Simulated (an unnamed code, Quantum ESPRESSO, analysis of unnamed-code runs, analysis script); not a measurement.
**V_N (site 2) in Be3N2 (P6_3/mmc): levels and formation energies (Quantum ESPRESSO)**

The cell holds 119 atoms: 72 Be and 47 N. Its edges and angles: a = 9.834 Å, b = 9.834 Å, c = 9.713 Å, α = 90.0°, β = 90.0°, γ = 120.0°. It derives from Be3N2 (space group P6_3/mmc). Nearest the centre at fractional (0.500, 0.667, 0.750): Be48 at 1.44 Å, Be106 at 1.45 Å, Be107 at 1.45 Å, Be94 at 1.83 Å, Be97 at 1.83 Å, N59 at 2.77 Å, N60 at 2.77 Å, N30 at 2.77 Å.

* method: Quantum ESPRESSO plane-wave DFT, PBEsol, GBRV 1.5 PBEsol potentials; relaxation of all atoms of a defect supercell (and 2 further levels or steps)
* program: Quantum ESPRESSO 7.5 and analysis script
* settings of one run: k points one point (1/4, 1/4, 1/4), cutoff 544.228 eV, 266 bands, potential files Be: be_pbesol_v1.4.uspp.F.UPF, N: n_pbesol_v1.2.uspp.F.UPF, valence Be: 4.0, N: 5.0 e, potential kinds Be: us, N: us, pp set GBRV 1.5 PBEsol, ecut scale 0.9, cell from relaxed with Quantum ESPRESSO at this level in an earlier run
* cost: 4 runs, 20 min in all on 4 MPI ranks of Intel Xeon Platinum 8488C (Sapphire Rapids), shared host (the runs of this entry)
* notes: The program’s warnings: the system is metallic, specify occupations. Keep in mind: one k-point off the zone centre stands for the whole zone; the host was not tested for a distortion of lower energy; PBEsol makes the gap too small and tends to spread out bound carriers.
* gap of the host: 3.24 eV
* level (plus 3/plus 1): 0.34 eV above the valence top
* level (plus 1/0): 2.84 eV above the valence top
* formation energy at charge plus 3, Fermi level at the valence top, the exchanged atoms from their elements: 2.32 eV
* formation energy at charge plus 2, Fermi level at the valence top, the exchanged atoms from their elements: 2.75 eV
* formation energy at charge plus 1, Fermi level at the valence top, the exchanged atoms from their elements: 3.01 eV
* formation energy at charge 0, Fermi level at the valence top, the exchanged atoms from their elements: 5.84 eV

With Quantum ESPRESSO, V_N (site 2) has (+3/+1) at 0.34 and (+1/0) at 2.84 eV above the valence top, in a gap of 3.24 eV (charges 0 to +3 were run). The largest correction, 0.606 eV at charge +3, is 1.072 eV from the point charge and -0.467 eV from the shift.

[Hosts, paths, dates, database ids (printed as entryN), source tags and the programs' standing remarks are cut or masked in the printed files.]
